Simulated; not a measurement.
# Decaying states in the gap of SnSeS

How good a tunnel barrier is SnSeS, and along which direction does it leak most?

Calculated with an electronic-structure code; PBE DFT, plane waves, PAW files, in the first sound run; inputs show where later runs differ.

## 1. Starting point

The structure is trigonal, space group P3m1 (No. 156). Conventional cell: a = 3.760 Å, b = 3.760 Å, c = 6.364 Å, α = 90.00°, β = 90.00°, γ = 120.00°. Sn has 3 S at 2.61 Å and 3 Se at 2.69 Å nearest. Se has 3 Sn at 2.69 Å nearest. S has 3 Sn at 2.61 Å nearest. Farther neighbours and most contacts between anions are not listed.

As a file:

```cif
data_structure
_symmetry_space_group_name_H-M 'P3m1'
_symmetry_Int_Tables_number 156
_cell_length_a 3.7602
_cell_length_b 3.7602
_cell_length_c 6.3640
_cell_angle_alpha 90.000
_cell_angle_beta 90.000
_cell_angle_gamma 120.000
_cell_volume 77.93
loop_
_atom_site_label
_atom_site_type_symbol
_atom_site_symmetry_multiplicity
_atom_site_Wyckoff_symbol
_atom_site_fract_x
_atom_site_fract_y
_atom_site_fract_z
_atom_site_occupancy
Sn1 Sn 1 b 0.33333 0.66667 0.00765 1
Se1 Se 1 a 0.00000 0.00000 0.75771 1
S1 S 1 c 0.66667 0.33333 0.23464 1
```

## 2. Band edges

The energy window and the wavevectors of the next steps follow from the band edges, so these are searched first, off the mesh as well.

Input file input.yaml:

```yaml
crystal:
  lattice:
    - [3.76020271, 0.0, 0.0]
    - [-1.880101355, 3.2564310702, 0.0]
    - [0.0, 0.0, 6.36402501]
  atoms:
    - { symbol: Sn, position: [0.3333333333, 0.6666666667, 0.00764606] }
    - { symbol: Se, position: [0.0, 0.0, 0.7577104] }
    - { symbol: S, position: [0.6666666667, 0.3333333333, 0.23464454] }
kpoints:
  mp_grid: { grid: [7, 7, 4] }
  band_path: { path: [VBM, CBM], npoints: 30 }
scf:
  occupations: { method: fixed }
hamiltonian:
  xc: pbe
output:
  eigenvalues: true
```

Command:

```console
> dft run input.yaml --threads 2 --pin off --max-ram 4096MiB --backend cpu --events-out ev --progress --plain --runs-dir out
```

Numbers of over 12 decimals in the logs are rounded to 6 here.

Log:

```text
Engine: dft, x86_64-unknown-linux-gnu
Pseudopotentials: kind: paw
Pseudopotential: Sn, paw, valence charge 14, recommended cutoff 420 eV (normal), Sn.paw
Pseudopotential: Se, paw, valence charge 16, recommended cutoff 420 eV (normal), Se.paw
Pseudopotential: S, paw, valence charge 6, recommended cutoff 420 eV (normal), S.paw
Functional definition: PBE
  parameter kappa = 0.804
  parameter beta = 0.066725
  exchange = pbe_x(kappa = kappa, mu = beta*pi^2/3)
  correlation = pbe_c(beta = beta)
Crystal: 3 atoms, lattice volume = 77.926 Å³
Basis set: ecut = 420 eV, 1533 PW (Γ)
Bands: 22, of which v1, the nominal top of the filled ones, is band 18 counted from 1 (17 counted from 0)
Symmetry: 6 space group operations
Space group: P3m1 (ITA 156), of the structure as read, at distance tolerance 4.3e-5 Å
k-points: 28 of 196 (time reversal used)
Non-local potential: Sn, projectors of the file, l = 0: 2, l = 1: 2, l = 2: 2, l = 3: 2
Non-local potential: Se, projectors of the file, l = 0: 2, l = 1: 2, l = 2: 3, l = 3: 1
Non-local potential: S, projectors of the file, l = 0: 2, l = 1: 2, l = 2: 2
PAW form: soft (Blöchl's): semilocal exchange-correlation on the pseudo side does not see the compensation charge
PAW one-centre angular grid: Sn, 590 points (default); XC on 64 Gauss nodes
PAW one-centre angular grid: Se, 590 points (default); XC on 64 Gauss nodes
PAW one-centre angular grid: S, 110 points (default); XC on 64 Gauss nodes
Initial density: superposition of atomic densities (neutral atoms: chi_scale 0, normalization atom), corrected by the library's trained network
Initial wavefunctions: pseudopotential atomic-orbital guess
Functional: x = pbe(κ = 0.804, μ = 0.219515), c = pbe(β = 0.066725)
SCF iter   1: F=—  HF=-12396.378330 eV  |F-HF|=—  |Δ(HF+E_count)|=         —  Δρ=1.58e-3  dr2=4.42e-3  ethr=1.77e-3  ⟨swp⟩=5.0  Hψ=2513  notcnv=0  defer=55
preconditioner: auto → Resta (q_TF=auto, 2.399 Å⁻¹)  ε∞=2.9  [insulator: Δε(μ)=1.087 eV  Ē_g=15.756 eV  n_scr=22 (ndim 8)  ℏωp=21.4 eV  f_vac=0.101  ε∞_Penn≈2.9]
SCF iter   2: F=—  HF=-12396.376772 eV  |F-HF|=—  |Δ(HF+E_count)|=   1.56e-3  Δρ=6.87e-4  dr2=2.25e-4  ethr=1.23e-5  ⟨swp⟩=2.9  Hψ=1277  notcnv=0  defer=56
SCF iter   3: F=—  HF=-12396.376851 eV  |F-HF|=—  |Δ(HF+E_count)|=   7.90e-5  Δρ=3.77e-4  dr2=6.38e-5  ethr=6.25e-7  ⟨swp⟩=2.0  Hψ=1173  notcnv=0  defer=56
SCF iter   4: F=—  HF=-12396.376915 eV  |F-HF|=—  |Δ(HF+E_count)|=   6.33e-5  Δρ=9.91e-5  dr2=4.81e-6  ethr=1.77e-7  ⟨swp⟩=2.0  Hψ=814  notcnv=0  defer=43
SCF iter   5: F=—  HF=-12396.376920 eV  |F-HF|=—  |Δ(HF+E_count)|=   5.29e-6  Δρ=1.81e-5  dr2=3.23e-7  ethr=1.34e-8  ⟨swp⟩=2.0  Hψ=850  notcnv=0  defer=53
SCF iter   6: F=-12396.376920 eV  HF=-12396.376920 eV  |F-HF|=7.05e-8  |Δ(HF+E_count)|=   4.22e-7  Δρ=7.01e-6  dr2=5.22e-8  ethr=2.78e-10  ⟨swp⟩=6.1  Hψ=2374  notcnv=0
SCF 1 converged in 6 iterations: F = -12396.376920 eV  dr2 = 5.22e-8
  greatest PAW one-centre occupation: 1.000 electrons in one spin orbital (limit 2), on the Se atom at site 1 (counted from 0), in its partial waves of l = 2
NSCF: frozen V_eff on 34 k-points
NSCF: frozen V_eff on 34 k-points
[...]
SCF converged after 6 iterations
Free energy (F): -12396.376920 eV
Harris-Foulkes:  -12396.376920 eV  (|F-HF|=7.05e-8)
Internal energy: -12396.376920 eV  (E = F + TS)
E sigma→0 (E₀):  -12396.376920 eV
Fermi energy:    6.435961 eV
--- Per-component energies (eV) ---
  E_band       = -524.683901
  E_kinetic    = 412.392571
  E_local      = -4404.488197  (includes V_loc(G=0)·N_el)
  E_nonlocal   = -597.842789
  E_hartree    = 2247.404520
  E_xc         = -582.070603
  E_vxc        = -279.754355  (∫ρ·V_xc dr)
  E_paw        = -6653.428922  (= ΣΔE_a)
  E_vpaw       = -149.802252  (= ΣTr[D̂ρ^β])
  E_aug_tail   = -0.000601  (compensation charges beyond the density's cutoff)
  E_ewald      = -2818.342898
  E_smearing   = -0.000000  (= −TS)
  E_closure    = 0.000000  (closes the sum)
  Σ components = -12396.376920   (vs F -12396.376920, Δ=0.00e0)
--- Band table (eV; the first three rows and the last of 28) ---
  k-point 0: bands = [... 14 lower, 5.5012, 6.1189, 6.3917, 6.3917, 7.7953, 9.7479, 11.3440, 11.3440]
  k-point 1: bands = [... 14 lower, 5.4939, 5.4939, 6.4138, 6.4138, 8.3948, 9.7622, 11.2673, 11.2673]
  k-point 2: bands = [... 14 lower, 5.4869, 5.4869, 6.4360, 6.4360, 8.7967, 9.7710, 11.1935, 11.1935]
  k-point 27: bands = [... 14 lower, 2.6795, 3.3563, 5.7186, 5.9918, 8.8250, 11.3089, 11.7893, 12.9618]
```

Elapsed: 20 s, on 2 threads of Intel Xeon 6975P-C (Granite Rapids), shared host; peak memory 0.42 GiB.

This step gave:

```
free energy         : -12396.3769 eV
Fermi energy        : 6.436 eV
gap on the k-mesh   : 1.051 eV
gap on path         : 0.9608 eV, by band count; negative where bands overlap
direct gap on path  : 1.445 eV
edge places on path : 0, 0.8568 1/A along the path
```

Electronic bands along the path, in eV, zero at the Fermi level (highest filled level under fixed occupations); v1 is the highest filled band, c1 the lowest empty one:

| point | v4 | v3 | v2 | v1 | c1 | c2 | c3 | c4 |
| --- | --- | --- | --- | --- | --- | --- | --- | --- |
| VBM | -1.12 | -0.97 | -0.39 | 0.01 | 2.24 | 3.72 | 4.82 | 4.95 |
| halfway | -2.22 | -1.69 | -1.03 | -0.28 | 1.85 | 4.73 | 5.84 | 6.35 |
| CBM | -2.45 | -2.14 | -0.75 | -0.48 | 0.97 | 4.39 | 5.53 | 6.06 |

The electronic bands as a text plot (rows in eV, shown from -7.0 to 4.9 only; labels by their first letter):

```
    4.7 |++++++++++++    +++++++++++++++++++++++++++++++++
    4.2 |       +++++++++                                 +++++++
    3.7 |+++++++
    3.2 |
    2.7 |
    2.2 |+++++++++++++++++++++++++
    1.7 |                         +++++++++++
    1.2 |                                    ++++++++++++++++++++
    0.7 |
    0.2 |*****
   -0.3 |********************************************************
   -0.8 |********************************************************
   -1.3 |*************************
   -1.8 |********************     *************
   -2.3 |            ********************************************
   -2.8 |                    *******
   -3.3 |                           ******
   -3.8 |                                 *********
   -4.3 |                                          *************
   -4.8 |                                                       *
   -5.3 |******************
   -5.8 |                  *************
   -6.3 |                               *********
   -6.8 |                                        ****************
         V                                                      C
```

The searched edges give 0.961 eV, under the 1.05 eV of the mesh, which misses an edge.

## 3. Decaying states in the gap, plane (001), k-mesh 7×7×4

This step: PBE DFT, plane waves, PAW files; complex bands by layer matching along the plane's normal.

The same crystal is laid in a cell whose first two vectors span the (001) plane (indices of the standard conventional cell, whose axes can be ordered otherwise than in the bulk input). At fixed energy and wavevector in the plane the solver finds all kz, real and complex. A few wavevectors are listed, (0, 0), (-0.4766, 0) and (0.0833, 0) in units of the plane's reciprocal vectors; the slowest state needn't be among them.

Input file input.yaml:

```yaml
crystal:
  lattice:
    - [3.76020271, 0.0, 0.0]
    - [1.880101355, 3.2564310702, 0.0]
    - [0.0, 0.0, 6.36402501]
  atoms:
    - { symbol: Sn, position: [0.3333333333, 0.3333333333, 0.00764606] }
    - { symbol: Se, position: [0.0, 0.0, 0.7577104] }
    - { symbol: S, position: [0.6666666667, 0.6666666667, 0.23464454] }
kpoints:
  mp_grid: { grid: [7, 7, 4] }
scf:
  occupations: { method: fixed }
hamiltonian:
  xc: pbe
output:
  eigenvalues: true
  transmission:
    leads: [[0, 0]]
    kpoints: [[0.0, 0.0], [-0.4766, 0.0], [0.0833, 0.0]]
    e_range: [-1.0, 1.96]
    de: 0.05
```

Log:

```text
[...]
Crystal: 3 atoms, lattice volume = 77.926 Å³
Basis set: ecut = 420 eV, 1533 PW (Γ)
Bands: 22, of which v1, the nominal top of the filled ones, is band 18 counted from 1 (17 counted from 0)
Symmetry: 6 space group operations
[...]
k-points: 28 of 196 (time reversal used)
[...]
SCF iter   1: F=—  HF=-12396.378302 eV  |F-HF|=—  |Δ(HF+E_count)|=         —  Δρ=1.59e-3  dr2=4.42e-3  ethr=1.77e-3  ⟨swp⟩=5.0  Hψ=2512  notcnv=0  defer=55
[...]
SCF iter   6: F=-12396.376920 eV  HF=-12396.376920 eV  |F-HF|=7.24e-8  |Δ(HF+E_count)|=   4.26e-7  Δρ=7.05e-6  dr2=5.24e-8  ethr=2.78e-10  ⟨swp⟩=6.1  Hψ=2421  notcnv=0
SCF 1 converged in 6 iterations: F = -12396.376920 eV  dr2 = 5.24e-8
[...]
transmission: 8 of 24 steps passed
transmission: 16 of 24 steps passed
transmission: 24 of 24 steps passed
SCF converged after 6 iterations
Free energy (F): -12396.376920 eV
[...]
Internal energy: -12396.376920 eV  (E = F + TS)
E sigma→0 (E₀):  -12396.376920 eV
Fermi energy:    6.435961 eV
[...]
--- Band table (eV; the first three rows and the last of 28) ---
  k-point 0: bands = [... 14 lower, 5.5013, 6.1189, 6.3917, 6.3917, 7.7953, 9.7479, 11.3440, 11.3440]
  k-point 1: bands = [... 14 lower, 5.4939, 5.4939, 6.4138, 6.4138, 8.3948, 9.7622, 11.2673, 11.2673]
  k-point 2: bands = [... 14 lower, 5.4869, 5.4869, 6.4360, 6.4360, 8.7967, 9.7710, 11.1935, 11.1935]
  k-point 27: bands = [... 14 lower, 2.6795, 3.3563, 5.7186, 5.9918, 8.8250, 11.3089, 11.7893, 12.9618]
--- Transmission ---
  basis      : 109 plane waves across, 8 finite elements along
  points     : 3, as listed
  energies   : 60 from -1.000000 to 1.950000 eV about the Fermi level, 0.050000 eV apart; the leads are filled to 0.525727 eV, and channels, transmission and decay are at 0.550000 eV
  crystal 0  : Se1Sn1S1, at the sites [0, 0], period 6.3640 Å: whole cells are its period
    offset         : up to 0.0000 Å between an atom of the period and one for which it stands
    channels       : 0.000000e0 a spin
    conductance    : none, the energies end too early or step too widely for 300 K: set another output.transmission.e_range or a lower de, or, where they end at an eighth of basis.ecutwfc, a higher one
    slowest decay  : 0.1450 /Å at (0.0000, 0.0000)
```

Run time: 14 s. Hardware: 2 threads; peak memory 0.44 GiB; 24 s of CPU time.

Numbers from this step:

| Item | Value |
| --- | --- |
| level to which the leads are filled | 0.5257 eV from the Fermi level |
| decay constant at the filling level, zone centre | 0.1450 Å⁻¹ |
| decay constant at the filling level, slowest listed point | 0.145 Å⁻¹ |

K parallel (0, 0); values up to 1.5 1/Å, a degenerate pair printed once or twice; energies at which all values exceed this have no row. Table of Im kz of the slowest decaying states by energy, zero at the highest filled level on the SCF mesh:

| energy (eV) | decay 1 (Å⁻¹) | decay 2 (Å⁻¹) | decay 3 (Å⁻¹) | decay 4 (Å⁻¹) |
| --- | --- | --- | --- | --- |
| -1.00 | 0.460 | 1.13 | 1.24 | - |
| -0.85 | 0.470 | 1.14 | 1.23 | - |
| -0.70 | 0.557 | 1.15 | 1.21 | - |
| -0.55 | 0.564 | 1.16 | 1.19 | - |
| -0.40 | 0.534 | 1.16 | 1.18 | - |
| -0.25 | 0.0558 | 0.467 | 1.16 | 1.16 |
| -0.10 | 0.0956 | 0.301 | 1.14 | 1.16 |
| 0.00 | 0.0206 | 0.112 | 1.13 | 1.16 |
| 0.05 | 0.118 | 0.292 | 1.13 | 1.16 |
| 0.20 | 0.132 | 0.470 | 1.11 | 1.16 |
| 0.35 | 0.141 | 0.549 | 1.09 | 1.16 |
| 0.50 | 0.145 | 0.597 | 1.07 | 1.15 |
| 0.60 | 0.145 | 0.620 | 1.06 | 1.15 |
| 0.75 | 0.141 | 0.647 | 1.04 | 1.15 |
| 0.90 | 0.133 | 0.667 | 1.02 | 1.14 |
| 1.05 | 0.117 | 0.681 | 0.994 | 1.13 |
| 1.20 | 0.0898 | 0.692 | 0.972 | 1.13 |
| 1.35 | 0.0231 | 0.699 | 0.949 | 1.12 |
| 1.50 | 0.703 | 0.926 | 1.11 | 1.31 |
| 1.65 | 0.706 | 0.901 | 1.11 | 1.29 |
| 1.80 | 0.706 | 0.875 | 1.10 | 1.27 |
| 1.95 | 0.704 | 0.847 | 1.09 | 1.25 |

K parallel (-0.4766, 0); values up to 1.5 1/Å, a degenerate pair printed once or twice; energies at which all values exceed this have no row. The Im kz of the slowest decaying states by energy, zero at the highest filled level on the SCF mesh:

| energy (eV) | decay 1 (Å⁻¹) | decay 2 (Å⁻¹) | decay 3 (Å⁻¹) | decay 4 (Å⁻¹) |
| --- | --- | --- | --- | --- |
| -1.000 | 0.112 | 0.181 | 0.374 | 1.08 |
| -0.800 | 0.119 | 0.313 | 1.05 | - |
| -0.600 | 0.107 | 0.165 | 0.189 | 1.03 |
| -0.400 | 0.180 | 0.208 | 1.01 | - |
| -0.200 | 0.211 | 0.223 | 0.228 | 0.985 |
| 0.000 | 0.227 | 0.236 | 0.331 | 0.962 |
| 0.200 | 0.233 | 0.235 | 0.390 | 0.938 |
| 0.400 | 0.225 | 0.229 | 0.431 | 0.914 |
| 0.600 | 0.204 | 0.216 | 0.460 | 0.890 |
| 0.800 | 0.161 | 0.185 | 0.482 | 0.865 |
| 1.000 | 0.0763 | 0.499 | 0.839 | - |
| 1.200 | 0.193 | 0.512 | 0.813 | - |
| 1.400 | 0.168 | 0.232 | 0.522 | 0.786 |
| 1.600 | 0.229 | 0.253 | 0.529 | 0.759 |
| 1.800 | 0.267 | 0.267 | 0.533 | 0.730 |

K parallel (0.0833, 0); values up to 1.5 1/Å, a degenerate pair printed once or twice; energies at which all values exceed this have no row. Table of Im kz of the slowest decaying states by energy, zero at the highest filled level on the SCF mesh:

| energy (eV) | decay 1 (Å⁻¹) | decay 2 (Å⁻¹) | decay 3 (Å⁻¹) | decay 4 (Å⁻¹) |
| --- | --- | --- | --- | --- |
| -1.00 | 0.344 | 0.454 | 1.24 | 1.33 |
| -0.90 | 0.431 | 0.447 | 1.24 | 1.32 |
| -0.75 | 0.412 | 0.479 | 1.23 | 1.30 |
| -0.65 | 0.368 | 0.489 | 1.22 | 1.29 |
| -0.55 | 0.297 | 0.485 | 1.21 | 1.28 |
| -0.40 | 0.0666 | 0.458 | 1.20 | 1.26 |
| -0.30 | 0.318 | 0.422 | 1.20 | 1.25 |
| -0.15 | 0.096 | 0.309 | 0.434 | 1.19 |
| -0.05 | 0.126 | 0.480 | 1.18 | 1.22 |
| 0.00 | 0.137 | 0.498 | 1.18 | 1.21 |
| 0.05 | 0.147 | 0.241 | 0.515 | 1.18 |
| 0.20 | 0.168 | 0.424 | 0.553 | 1.17 |
| 0.30 | 0.178 | 0.483 | 0.572 | 1.16 |
| 0.40 | 0.186 | 0.526 | 0.588 | 1.16 |
| 0.55 | 0.194 | 0.573 | 0.606 | 1.15 |
| 0.65 | 0.198 | 0.597 | 0.616 | 1.13 |
| 0.75 | 0.200 | 0.616 | 0.623 | 1.12 |
| 0.90 | 0.200 | 0.631 | 0.639 | 1.10 |
| 1.00 | 0.198 | 0.635 | 0.651 | 1.09 |
| 1.10 | 0.195 | 0.637 | 0.662 | 1.08 |
| 1.25 | 0.186 | 0.639 | 0.674 | 1.06 |
| 1.35 | 0.177 | 0.638 | 0.680 | 1.04 |
| 1.50 | 0.158 | 0.636 | 0.687 | 1.02 |
| 1.60 | 0.139 | 0.633 | 0.690 | 1.00 |
| 1.70 | 0.112 | 0.630 | 0.692 | 0.990 |
| 1.85 | 0.623 | 0.694 | 0.966 | 1.07 |
| 1.95 | 0.617 | 0.694 | 0.950 | 1.07 |

At the listed wavevectors the last open channel is at +0.00 eV and the next at +1.00 eV on the grid. At +0.55 eV, the grid energy nearest the filling level (the middle of the gap on the SCF mesh), the slowest state at the listed wavevectors decays with κ = 0.145 Å⁻¹, its amplitude falling by e over 6.9 Å. Through 1 nm of this crystal that state's transmission falls by exp(−2 × 0.145 Å⁻¹ × 10 Å) = 0.055.

## 4. Decay over the two-dimensional zone, plane (001), k-mesh 7×7×4

The listed points could miss the slowest state, so one energy near mid-gap is solved on a mesh of 16×16.

Changes to input.yaml since step 3:

```diff
@@ -17,6 +17,2 @@
   eigenvalues: true
-  transmission:
-    leads: [[0, 0]]
-    kpoints: [[0.0, 0.0], [-0.4766, 0.0], [0.0833, 0.0]]
-    e_range: [-1.0, 1.96]
-    de: 0.05
+  transmission: { leads: [[0, 0]], kmesh: [16, 16], e_range: [0.48, 0.49], de: 0.05 }
```

Log:

```text
[...]
Crystal: 3 atoms, lattice volume = 77.926 Å³
Basis set: ecut = 420 eV, 1533 PW (Γ)
Bands: 22, of which v1, the nominal top of the filled ones, is band 18 counted from 1 (17 counted from 0)
Symmetry: 6 space group operations
[...]
k-points: 28 of 196 (time reversal used)
[...]
SCF iter   1: F=—  HF=-12396.378302 eV  |F-HF|=—  |Δ(HF+E_count)|=         —  Δρ=1.59e-3  dr2=4.42e-3  ethr=1.77e-3  ⟨swp⟩=5.0  Hψ=2512  notcnv=0  defer=55
[...]
SCF iter   6: F=-12396.376920 eV  HF=-12396.376920 eV  |F-HF|=7.24e-8  |Δ(HF+E_count)|=   4.26e-7  Δρ=7.05e-6  dr2=5.24e-8  ethr=2.78e-10  ⟨swp⟩=6.1  Hψ=2421  notcnv=0
SCF 1 converged in 6 iterations: F = -12396.376920 eV  dr2 = 5.24e-8
[...]
transmission: 32 of 240 steps passed
transmission: 64 of 240 steps passed
[...]
transmission: 240 of 240 steps passed
SCF converged after 6 iterations
Free energy (F): -12396.376920 eV
[...]
Internal energy: -12396.376920 eV  (E = F + TS)
E sigma→0 (E₀):  -12396.376920 eV
Fermi energy:    6.435961 eV
[...]
--- Band table (eV; the first three rows and the last of 28) ---
  k-point 0: bands = [... 14 lower, 5.5013, 6.1189, 6.3917, 6.3917, 7.7953, 9.7479, 11.3440, 11.3440]
  k-point 1: bands = [... 14 lower, 5.4939, 5.4939, 6.4138, 6.4138, 8.3948, 9.7622, 11.2673, 11.2673]
  k-point 2: bands = [... 14 lower, 5.4869, 5.4869, 6.4360, 6.4360, 8.7967, 9.7710, 11.1935, 11.1935]
  k-point 27: bands = [... 14 lower, 2.6795, 3.3563, 5.7186, 5.9918, 8.8250, 11.3089, 11.7893, 12.9618]
--- Transmission ---
  basis      : 109 plane waves across, 8 finite elements along
  points     : 30, standing for a mesh of 16 x 16
  energies   : 1 from 0.480000 to 0.480000 eV about the Fermi level; the leads are filled to 0.525727 eV, and channels, transmission and decay are at 0.480000 eV
  crystal 0  : Se1Sn1S1, at the sites [0, 0], period 6.3640 Å: whole cells are its period
[...]
channels       : 0.000000e0 a spin
    conductance    : none, crystal 0 has no channel at the energies, or these end too early or step too widely for 300 K: set another output.transmission.e_range or a lower de, or, where they end at an eighth of basis.ecutwfc, a higher one
    slowest decay  : 0.1444 /Å at (0.0000, 0.0000)
```

It took 11 s on 2 threads; peak memory 0.46 GiB; 17 s of CPU time.

This step gave:

```yaml
least_decay_constant_on_the_mesh: 0.1444 Å⁻¹
```

Slowest decay constant (1/Å; 0 where a channel is open) over k1 and k2. At 0.4800 eV from the Fermi level.

Ten even steps from '0' (0.144) to '9' (0.371):
```
4566665435677653
5666665556777655
6666666667887666
6666677767976777
6666778745547877
5556789533359876
4456775311357765
3356643101346653
4567753113577654
5678953335987655
6778745547877666
6777679767776666
6666788766666666
5556777655566666
4356776534566665
3456665434566654
```
Columns: k1 (b1) from -0.5 to 0.438; rows upwards: k2 (b2) from -0.5 to 0.438.

The least value on the mesh is 0.144 Å⁻¹ at +0.48 eV. At that energy the listed points give about 0.144 Å⁻¹ by interpolation, so the mesh holds no clearly slower state.

(Continued in part 2 of 3.)

[Logs are printed without paths, hosts, clocks, repeated set-up lines and the standing remarks that a program may print on its own settings, such as how far it seeks lower states.]

[Hosts, paths, dates, database ids (printed as entryN), source tags and the programs' standing remarks are cut or masked in the printed files.]
